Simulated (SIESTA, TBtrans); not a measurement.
# point contact of two Ir(111) tips, apexes (Ir and Ir) 2.74 Å apart as built, 3 x 3 cell (relaxed at zero bias, lead layers held): electron transport, part 2 of 3

The experiment to be met: low-temperature conductance histograms of Rh, Pd, Ir and Pt show a single peak, centred between 1.5 and 2.5 G0, taken as a one-atom contact (Quantum properties of atomic-sized conductors (review, 2002), arXiv cond-mat/0208239). Aim: how much does the transmission of point contact of two Ir(111) tips, apexes (Ir and Ir) 2.74 Å apart as built, 3 x 3 cell (relaxed at zero bias, lead layers held) hang on the level of theory, and what does each level cost? The current runs along the third cell vector; the first and last atoms are layers of the leads.

SIESTA 5.4.2 and TBtrans 5.4.2; PBE, numerical atomic orbitals (SZP), PseudoDojo norm-conserving files converted to PSML; other levels are named step by step (the session's first sound run).

So far. Step 2 (Relaxation with the leads held): The path lists 10 of the run's 12 geometries, picked evenly, with step numbers rebuilt afterwards that can be off by one. Step 3 (The electrode): SIESTA lists orbital radii in bohr. The longest on the lead's atoms, 5.96 bohr, is 3.15 Å, so two such orbitals overlap up to 6.31 Å; the nearest atoms of layers two apart are 9.08 Å apart. The projectors of the pseudopotentials let the Hamiltonian reach a little farther than the overlap.

## 4. The junction at zero bias, case PBE, SZP, periodic

This step: PBE, numerical atomic orbitals (SZP), PseudoDojo norm-conserving files converted to PSML; periodic run of the junction (SIESTA 5.4.2).

System of this step: point contact of two Ir(111) tips, apexes (Ir and Ir) 2.74 Å apart as built, 3 x 3 cell as built, then relaxed. The cell holds 71 atoms: 71 Ir. Cell: a = 8.210 Å, b = 8.210 Å, c = 24.860 Å, α = 90.0°, β = 90.0°, γ = 60.0°. Regions: left electrode layer, 27 atoms (27 Ir); scattering region, 17 atoms (17 Ir); right electrode layer, 27 atoms (27 Ir). The structure's axis is c.

The junction runs as a periodic cell, and its Hamiltonian is saved for the transmission.

DEV.fdf

```
SystemLabel DEV
NumberOfAtoms 71
NumberOfSpecies 1
%block ChemicalSpeciesLabel
  1 77 Ir
%endblock ChemicalSpeciesLabel
LatticeConstant 1.0 Ang
%block LatticeVectors
  8.209510 0.000000 0.000000
  4.104755 7.109644 0.000000
  0.000000 0.000000 24.860021
%endblock LatticeVectors
AtomicCoordinatesFormat Ang
%block AtomicCoordinatesAndAtomicSpecies
  0.000000 0.000000 1.117173 1
  1.368252 2.369881 1.117173 1
  2.736503 4.739763 1.117173 1
  2.736503 0.000000 1.117173 1
  4.104755 2.369881 1.117173 1
  5.473006 4.739763 1.117173 1
  5.473006 0.000000 1.117173 1
  6.841258 2.369881 1.117173 1
  8.209510 4.739763 1.117173 1
  1.368252 0.789960 3.351518 1
  2.736503 3.159842 3.351518 1
  4.104755 5.529723 3.351518 1
  4.104755 0.789960 3.351518 1
  5.473006 3.159842 3.351518 1
  6.841258 5.529723 3.351518 1
  6.841258 0.789960 3.351518 1
  8.209510 3.159842 3.351518 1
  9.577761 5.529723 3.351518 1
  2.736503 1.579921 5.585864 1
  4.104755 3.949802 5.585864 1
  5.473006 6.319684 5.585864 1
  5.473006 1.579921 5.585864 1
  6.841258 3.949802 5.585864 1
  8.209510 6.319684 5.585864 1
  8.209510 1.579921 5.585864 1
  9.577761 3.949802 5.585864 1
  10.946013 6.319684 5.585864 1
  5.473900 4.627342 7.614375 1
  4.203100 2.426661 7.614468 1
  6.744345 2.426866 7.614375 1
  5.472535 3.159570 9.593401 1
  5.474631 3.160780 13.038651 1
  5.473570 4.628609 15.024703 1
  4.202728 2.426446 15.023470 1
  6.745281 2.425946 15.024704 1
  2.736503 1.579921 17.039811 1
  4.104755 3.949802 17.039811 1
  5.473006 6.319684 17.039811 1
  5.473006 1.579921 17.039811 1
  6.841258 3.949802 17.039811 1
  8.209510 6.319684 17.039811 1
  8.209510 1.579921 17.039811 1
  9.577761 3.949802 17.039811 1
  10.946013 6.319684 17.039811 1
  0.000000 0.000000 19.274157 1
  1.368252 2.369881 19.274157 1
  2.736503 4.739763 19.274157 1
  2.736503 0.000000 19.274157 1
  4.104755 2.369881 19.274157 1
  5.473006 4.739763 19.274157 1
  5.473006 0.000000 19.274157 1
  6.841258 2.369881 19.274157 1
  8.209510 4.739763 19.274157 1
  1.368252 0.789960 21.508503 1
  2.736503 3.159842 21.508503 1
  4.104755 5.529723 21.508503 1
  4.104755 0.789960 21.508503 1
  5.473006 3.159842 21.508503 1
  6.841258 5.529723 21.508503 1
  6.841258 0.789960 21.508503 1
  8.209510 3.159842 21.508503 1
  9.577761 5.529723 21.508503 1
  2.736503 1.579921 23.742848 1
  4.104755 3.949802 23.742848 1
  5.473006 6.319684 23.742848 1
  5.473006 1.579921 23.742848 1
  6.841258 3.949802 23.742848 1
  8.209510 6.319684 23.742848 1
  8.209510 1.579921 23.742848 1
  9.577761 3.949802 23.742848 1
  10.946013 6.319684 23.742848 1
%endblock AtomicCoordinatesAndAtomicSpecies
XC.Functional GGA
XC.Authors PBE
PAO.BasisSize SZP
PAO.EnergyShift 0.01 Ry
PAO.SplitNorm 0.15
Mesh.Cutoff 250 Ry
ElectronicTemperature 300 K
Spin non-polarized
MaxSCFIterations 200
SCF.MustConverge true
SCF.DM.Tolerance 0.0001
SCF.H.Tolerance 0.001 eV
SCF.Mixer.Method Pulay
SCF.Mixer.Weight 0.05
SCF.Mixer.History 10
WriteMullikenPop 1
%block kgrid.MonkhorstPack
  3 0 0 0.0
  0 3 0 0.0
  0 0 1 0.0
%endblock kgrid.MonkhorstPack
%block TS.Elecs
  Left
  Right
%endblock TS.Elecs
%block TS.Elec.Left
  HS ELEC.TSHS
  chemical-potential Left
  semi-inf-direction -A3
  electrode-position 1
  bulk false
  Eta 0.0001 eV
  Out-of-core true
  tbt.Out-of-core false
%endblock TS.Elec.Left
%block TS.Elec.Right
  HS ELEC.TSHS
  chemical-potential Right
  semi-inf-direction +A3
  electrode-position end -1
  bulk false
  Eta 0.0001 eV
  Out-of-core true
  tbt.Out-of-core false
%endblock TS.Elec.Right
%block TS.ChemPots
  Left
  Right
%endblock TS.ChemPots
%block TS.ChemPot.Left
  mu V/2
  contour.eq
    begin
      C-Left
      T-Left
    end
%endblock TS.ChemPot.Left
%block TS.Contour.C-Left
  part circle
  from -120.0 eV + V/2 to -10 kT + V/2
  points 40
  method g-legendre
%endblock TS.Contour.C-Left
%block TS.Contour.T-Left
  part tail
  from prev to inf
  points 10
  method g-fermi
%endblock TS.Contour.T-Left
%block TS.ChemPot.Right
  mu -V/2
  contour.eq
    begin
      C-Right
      T-Right
    end
%endblock TS.ChemPot.Right
%block TS.Contour.C-Right
  part circle
  from -120.0 eV - V/2 to -10 kT - V/2
  points 40
  method g-legendre
%endblock TS.Contour.C-Right
%block TS.Contour.T-Right
  part tail
  from prev to inf
  points 10
  method g-fermi
%endblock TS.Contour.T-Right
TS.Elecs.Neglect.Principal true
TS.Contours.Eq.Pole 2.5 eV
%block TS.Contours.nEq
  neq
%endblock TS.Contours.nEq
%block TS.Contour.nEq.neq
  part line
  from -|V|/2 - 5 kT to |V|/2 + 5 kT
  delta 0.02 eV
  method mid-rule
%endblock TS.Contour.nEq.neq
SaveElectrostaticPotential true
DM.UseSaveDM true
SolutionMethod diagon
TS.HS.Save true
```

Run with:

```
OMP_NUM_THREADS=1 mpirun -n 8 siesta DEV.fdf > periodic.scf0.out
```

What it wrote:

```text
[set-up: chosen lines alone; mixer, timer, moment and ruler lines and repeats of a warning are left out throughout]
                           *  WELCOME TO SIESTA  *
reinit: Reading from file DEV.fdf
reinit: System Label: DEV
Semicore shell(s) with  8 electrons included in the valence for Ir
# WARNING: This information might be incomplete!
siesta: System type = bulk
initatomlists: Number of atoms, orbitals, and projectors:     71   923  2272
redata: Spin configuration                          = none
redata: Mesh Cutoff                                 =   250.0000 Ry
redata: Max. number of SCF Iter                     =      200
Total number of electrons:  1207.000000
siesta: k-grid: Number of k-points = 5
Attempting to read DM from file... Failed...
InitMesh: MESH = 72 x 72 x 240 = 1244160
InitMesh: Mesh cutoff (required, used) =   250.000   257.586 Ry
[...]
iscf     Eharris(eV)        E_KS(eV)     FreeEng(eV)     dDmax    Ef(eV) dHmax(eV)
   scf:    1  -222466.427039  -221819.755889  -221819.895568  1.927265  0.408484 60.695716
   scf:    2  -192711.377203  -213595.085584  -213595.233606  1.360055 -0.355962275.126818
   scf:    3  -221211.954790  -222213.206432  -222213.353548  1.252001  0.037870 24.626930
   scf:    4  -222022.117811  -222179.774357  -222179.949555  0.090599 -0.027251 29.378551
   scf:    5  -222259.580658  -222254.524820  -222254.678461  0.074452 -0.133059 13.753066
   scf:    6  -222284.518929  -222277.811805  -222277.974312  0.091453 -0.650333  7.328988
   scf:    7  -222289.249716  -222285.167347  -222285.336801  0.080069 -0.944296  5.040748
   scf:    8  -222293.092136  -222290.589812  -222290.761220  0.074769 -1.324869  4.036987
   scf:    9  -222295.036049  -222293.383581  -222293.556188  0.025440 -1.562438  1.713250
   scf:   10  -222293.657011  -222293.999404  -222294.175383  0.032767 -1.640609  1.991989
   scf:   11  -222294.170478  -222294.667971  -222294.847740  0.030538 -1.663765  1.903191
   scf:   12  -222295.405858  -222295.135393  -222295.319533  0.022067 -1.681001  0.676280
   scf:   13  -222295.122316  -222295.181580  -222295.368051  0.009098 -1.700055  0.595845
   scf:   14  -222295.211009  -222295.205744  -222295.392265  0.003023 -1.699922  0.160790
   scf:   15  -222295.210654  -222295.208388  -222295.394865  0.001193 -1.698891  0.130597
   scf:   16  -222295.215014  -222295.211850  -222295.398191  0.002579 -1.698052  0.122421
   scf:   17  -222295.221814  -222295.217262  -222295.403310  0.005111 -1.695039  0.049048
   scf:   18  -222295.220254  -222295.218900  -222295.404797  0.002858 -1.693938  0.035250
   scf:   19  -222295.220064  -222295.219544  -222295.405342  0.001640 -1.693221  0.021133
   scf:   20  -222295.220149  -222295.219856  -222295.405619  0.000268 -1.692772  0.019517
   scf:   21  -222295.220405  -222295.220140  -222295.405871  0.000512 -1.692006  0.017787
   scf:   22  -222295.220559  -222295.220361  -222295.406079  0.000803 -1.691413  0.009533
   scf:   23  -222295.220545  -222295.220461  -222295.406164  0.000773 -1.690917  0.006573
   scf:   24  -222295.220501  -222295.220485  -222295.406181  0.000237 -1.691116  0.002420
   scf:   25  -222295.220499  -222295.220492  -222295.406183  0.000063 -1.691105  0.002311
   scf:   26  -222295.220506  -222295.220499  -222295.406186  0.000024 -1.691150  0.001253
   scf:   27  -222295.220517  -222295.220508  -222295.406189  0.000053 -1.691118  0.000941
SCF Convergence by DM+H criterion
max |DM_out - DM_in|         :     0.0000534292
max |H_out - H_in|      (eV) :     0.0009412177
SCF cycle converged after 27 iterations
[...]
siesta: E_KS(eV) =          -222295.2205
[...]
Max    1.986096    constrained
[...]
siesta: Final energy (eV):
siesta:  Band Struct. =  -38609.758685
siesta:       Kinetic =   62670.421128
siesta:       Hartree =  389239.347839
siesta:         Edftu =       0.000000
siesta:       Eso     =       0.000000
siesta:    Ext. field =       0.000000
siesta:         Exch. =  -39648.368604
siesta:         Corr. =   -2627.659267
siesta:     Bulk bias =       0.000000
siesta:   Exch.-corr. =  -42276.027871
siesta:  Ion-electron = -849588.290135
siesta:       Ion-ion =  217659.328530
siesta:       Ekinion =       0.000000
siesta: D3 dispersion =       0.000000
siesta:         Total = -222295.220508
siesta:         Fermi =      -1.691118
[...]
WARNING: BASIS_ENTHALPY and BASIS_HARRIS_ENTHALPY files are deprecated. They will be removed in future releases.
[...]
dhscf: Vacuum level (max, mean) =    1.844533    1.243525 eV
[...]
Job completed
Job completed
```

The job ended after 2.2 min (8 MPI ranks of Arm Neoverse V1, shared host; peak memory 1.8 GiB).

This step gave:

```
free energy  : -222295.4062 eV
Fermi energy : -1.691 eV
orbitals     : 923
```

This run is periodic; the leads' self-energies come in only at the next step. The largest force on an atom between the electrode layers is 2.8 eV/Å.

## 5. T(E) at 0 V, case PBE, SZP, periodic

This step: PBE, numerical atomic orbitals (SZP), PseudoDojo norm-conserving files converted to PSML; Hamiltonian of the periodic cell between leads' self-energies (TBtrans 5.4.2).

T(E) comes from the Green function of the saved Hamiltonian with both leads attached, energy by energy.

TBT.fdf

```
TS.Voltage 0 eV
TBT.HS DEV.TSHS
%block TBT.k
  4 0 0 0.0
  0 4 0 0.0
  0 0 1 0.0
%endblock TBT.k
%block TBT.Contour.line
  from -0.62 eV to 0.62 eV
  delta 0.04 eV
  method mid-rule
%endblock TBT.Contour.line
TBT.T.Bulk true
TBT.DOS.Gf true
TBT.T.Eig 5
TBT.Elecs.Eta 0.0001 eV
%include DEV.fdf
```

Run with:

```
OMP_NUM_THREADS=1 mpirun -n 8 tbtrans TBT.fdf > periodic.tbt0.out
```

What it wrote:

```text
[set-up: chosen lines alone; mixer, timer, moment and ruler lines and repeats of a warning are left out throughout]
                           *  WELCOME TO TBtrans  *
reinit: Reading from file TBT.fdf
reinit: System Label: DEV
tbt: Number of transport k-points = 10
tbt: Electronic temperature (reference)             =  300.0000 K
tbt: No applied bias
tbt:           >> Electrodes <<
tbt: >> Left
tbt:   Chemical shift                               =    0.000000 eV
tbt:   Electronic temperature                       =  300.000000 K
tbt:   Electrode self-energy imaginary Eta          =  0.1000E-03 eV
tbt: >> Right
tbt:   Chemical shift                               =    0.000000 eV
tbt:   Electronic temperature                       =  300.000000 K
tbt:   Electrode self-energy imaginary Eta          =  0.1000E-03 eV
ts:              >> TBtrans contour <<
 Left principal cell is perfect!
 Right principal cell is perfect!
Region (17): [A]-device
  [ 28 -- 44 ]
  [ 1 -- 27 ]
  [ 28 -- 32 ]
  [ 45 -- 71 ]
  [ 32 -- 44 ]
Region (2): [TRI] device region
tbt: [memory] sum of electrode and sparse: 36.599 MB
tbt: Estimated file size of DEV.TBT.nc: 1.111 MB
[...]
Currents (ensure entire Fermi function window):
Left -> Right, V [V] / I [A]:  0.00000     V /  0.00000     A
Left -> Right, V [V] / P [W]:  0.00000     V /  0.00000     W
```

It took 3.5 min on 8 MPI ranks; peak memory 0.87 GiB.

Numbers from this step:

```yaml
transmission_at_the_fermi_level: 0.8829
open_channels_of_the_lead: 13.24
conductance: 0.8877 G₀
```

One spin. Transmission against energy, zero at the Fermi level:

energy (eV), transmission and a bar from the least value:
```
   -0.600       0.45 
   -0.560       0.55 ##
   -0.520       0.67 ###
   -0.480       0.78 #####
   -0.440       0.88 #######
   -0.400       0.87 ######
   -0.360       0.86 ######
   -0.320       0.88 #######
   -0.280       0.88 #######
   -0.240       0.87 ######
   -0.200       0.89 #######
   -0.160       0.92 #######
   -0.120       0.92 #######
   -0.080       0.93 #######
   -0.040       0.93 #######
    0.000       0.88 #######
    0.040       0.85 ######
    0.080       0.85 ######
    0.120       0.84 ######
    0.160       0.92 #######
    0.200       1.05 #########
    0.240       1.18 ###########
    0.280       1.21 ############
    0.320       1.23 ############
    0.360       1.29 #############
    0.400       1.42 ###############
    0.440       1.61 ##################
    0.480       1.90 ######################
    0.520       2.19 ##########################
    0.560       2.28 ############################
    0.600       2.43 ##############################
```

At the mean Fermi level; k in fractions of b1, b2. Transmission by k:

```csv
k1,k2,weight,t
-0.25,7.57e-18,0.125,1.064
0,0,0.0625,0.9782
0.5,-1.51e-17,0.0625,1.021
-0.25,0.25,0.125,0.6163
0,0.25,0.125,1.064
0.25,0.25,0.125,1.064
0.5,0.25,0.125,0.6165
-0.25,0.5,0.125,0.6165
0,0.5,0.0625,1.021
0.5,0.5,0.0625,1.022
```

One spin. Table of open channels of the lead by energy, zero at the Fermi level:

```csv
energy (eV),open channels of the lead
-0.600,15.1
-0.560,15.9
-0.520,15.9
-0.480,15.5
-0.440,16.2
-0.400,14.7
-0.360,14.7
-0.320,14.0
-0.280,14.0
-0.240,12.9
-0.200,12.9
-0.160,12.9
-0.120,12.9
-0.080,12.9
-0.040,12.9
0.000,13.2
0.040,13.6
0.080,13.6
0.120,13.6
0.160,14.4
0.200,14.4
0.240,15.9
0.280,14.7
0.320,14.4
0.360,15.1
0.400,16.6
0.440,16.6
0.480,17.0
0.520,17.4
0.560,16.6
0.600,17.4
```

Table of eigenchannel transmission by energy, zero at the Fermi level:

```csv
energy (eV),channel 1,channel 2,channel 3
-0.600,0.345,0.0594,0.0409
-0.560,0.434,0.0676,0.0454
-0.520,0.546,0.0815,0.0448
-0.480,0.646,0.0881,0.0465
-0.440,0.730,0.0956,0.0517
-0.400,0.720,0.102,0.0453
-0.360,0.716,0.106,0.0422
-0.320,0.761,0.0789,0.0398
-0.280,0.784,0.0667,0.0279
-0.240,0.792,0.0604,0.0208
-0.200,0.812,0.0624,0.0186
-0.160,0.839,0.0578,0.0197
-0.120,0.851,0.0516,0.0214
-0.080,0.865,0.0466,0.0225
-0.040,0.865,0.0458,0.0224
0.000,0.813,0.0475,0.0221
0.040,0.768,0.0528,0.0269
0.080,0.743,0.0622,0.0406
0.120,0.703,0.0827,0.0539
0.160,0.763,0.0989,0.0550
0.200,0.879,0.107,0.0595
0.240,0.973,0.130,0.0739
0.280,0.982,0.139,0.0930
0.320,0.983,0.137,0.109
0.360,0.953,0.219,0.119
0.400,0.955,0.315,0.149
0.440,0.930,0.456,0.221
0.480,0.931,0.637,0.331
0.520,0.980,0.819,0.387
0.560,0.991,0.844,0.443
0.600,0.947,0.908,0.576
```

The conductance is 0.888 G0. The largest eigenchannels at the Fermi level pass 0.81, 0.048 and 0.022 (means over the transverse mesh). By hand: With G0 = 2e²/h = 77.48 µS, G = 0.888 × 77.48 µS = 68.8 µS, a resistance of 14.5 kΩ a cell.

## 6. The junction at zero bias, case basis SZ

This step: PBE, numerical atomic orbitals (SZ), PseudoDojo norm-conserving files converted to PSML; periodic run of the junction (SIESTA 5.4.2).

Changed here: basis SZ. A smaller basis is cheaper as a rule and a larger one more complete; the conductance shows what that is worth. The electrode was run again at this level first.

DEV.fdf, as its differences from that of step 4:

```diff
@@ -88,3 +88,3 @@
 XC.Authors PBE
-PAO.BasisSize SZP
+PAO.BasisSize SZ
 PAO.EnergyShift 0.01 Ry
```

Run with:

```
OMP_NUM_THREADS=1 mpirun -n 8 siesta DEV.fdf > sz.scf0.out
```

What it wrote:

```text
[...]
initatomlists: Number of atoms, orbitals, and projectors:     71   710  2272
siesta: k-grid: Number of k-points = 5
Attempting to read DM from file... Failed...
InitMesh: MESH = 72 x 72 x 240 = 1244160
[...]
iscf     Eharris(eV)        E_KS(eV)     FreeEng(eV)     dDmax    Ef(eV) dHmax(eV)
[...]
scf:   22  -221661.507791  -221661.507778  -221661.650923  0.000319  3.498209  0.002494
   scf:   23  -221661.507779  -221661.507779  -221661.650926  0.000161  3.498619  0.002714
   scf:   24  -221661.507759  -221661.507770  -221661.650927  0.000151  3.498509  0.000678
   scf:   25  -221661.507758  -221661.507764  -221661.650927  0.000039  3.498497  0.000469
[...]
SCF Convergence by DM+H criterion
max |DM_out - DM_in|         :     0.0000392705
max |H_out - H_in|      (eV) :     0.0004690440
SCF cycle converged after 25 iterations
siesta:         Total = -221661.507764
siesta:         Fermi =       3.498497
dhscf: Vacuum level (max, mean) =   -1.623944   -1.780387 eV
Job completed
```

Wall time 70 s (8 MPI ranks); peak memory 1.6 GiB.

The largest force on an atom between the electrode layers is 2.5 eV/Å.

## 7. T(E) at 0 V, case basis SZ

This step: PBE, numerical atomic orbitals (SZ), PseudoDojo norm-conserving files converted to PSML; Hamiltonian of the periodic cell between leads' self-energies (TBtrans 5.4.2).

TBT.fdf is that of step 5.

Run with:

```
OMP_NUM_THREADS=1 mpirun -n 8 tbtrans TBT.fdf > sz.tbt0.out
```

What it wrote:

```text
[set-up: chosen lines alone; mixer, timer, moment and ruler lines and repeats of a warning are left out throughout]
                           *  WELCOME TO TBtrans  *
reinit: Reading from file TBT.fdf
reinit: System Label: DEV
tbt: Number of transport k-points = 10
tbt: Electronic temperature (reference)             =  300.0000 K
tbt: No applied bias
tbt:           >> Electrodes <<
tbt: >> Left
tbt:   Chemical shift                               =    0.000000 eV
tbt:   Electronic temperature                       =  300.000000 K
[...]
tbt:   Electronic temperature                       =  300.000000 K
tbt:   Electrode self-energy imaginary Eta          =  0.1000E-03 eV
ts:              >> TBtrans contour <<
 Left principal cell is perfect!
 Right principal cell is perfect!
Region (17): [A]-device
  [ 28 -- 44 ]
  [ 1 -- 27 ]
  [ 28 -- 32 ]
  [ 45 -- 71 ]
  [ 32 -- 44 ]
Region (2): [TRI] device region
tbt: [memory] sum of electrode and sparse: 19.884 MB
tbt: Estimated file size of DEV.TBT.nc: 878.727 kB
[...]
Currents (ensure entire Fermi function window):
Left -> Right, V [V] / I [A]:  0.00000     V /  0.00000     A
Left -> Right, V [V] / P [W]:  0.00000     V /  0.00000     W
```

Run time: 1.7 min. Hardware: 8 MPI ranks; peak memory 0.61 GiB.

One spin. The transmission by energy, zero at the Fermi level:

energy (eV), transmission and a bar:
```
   -0.600      0.115 ##
   -0.560      0.100 ##
   -0.520      0.097 ##
   -0.480      0.096 #
   -0.440      0.087 #
   -0.400      0.078 #
   -0.360      0.072 
   -0.320      0.068 
   -0.280      0.066 
   -0.240      0.065 
   -0.200      0.065 
   -0.160      0.068 
   -0.120      0.075 
   -0.080      0.085 #
   -0.040      0.101 ##
    0.000      0.128 ###
    0.040      0.099 ##
    0.080      0.116 ##
    0.120      0.183 ######
    0.160      0.262 #########
    0.200      0.336 #############
    0.240      0.421 #################
    0.280      0.518 #####################
    0.320      0.627 ##########################
    0.360      0.702 ##############################
    0.400      0.627 ##########################
    0.440      0.540 ######################
    0.480      0.432 #################
    0.520      0.304 ###########
    0.560      0.221 #######
    0.600      0.167 #####
```

The conductance is 0.111 G0, 0.13 times that of the case PBE, SZP, periodic. That is a thermal mean; T at the Fermi level itself gives 0.128 G0, and T(E) is not smooth near it. The largest eigenchannels at the Fermi level pass 0.086, 0.027, 0.013 and 0.0015 (means over the transverse mesh).

[end of part 2 of 3]

[Logs are printed without paths, hosts, clocks, repeated set-up lines and the standing remarks that a program may print on its own settings, such as how far it seeks lower states.]

[Hosts, paths, dates, database ids (printed as entryN), source tags and the programs' standing remarks are cut or masked in the printed files.]

[The hand estimate by Mott's formula is printed only where it lies within 25 % of the full integral.]
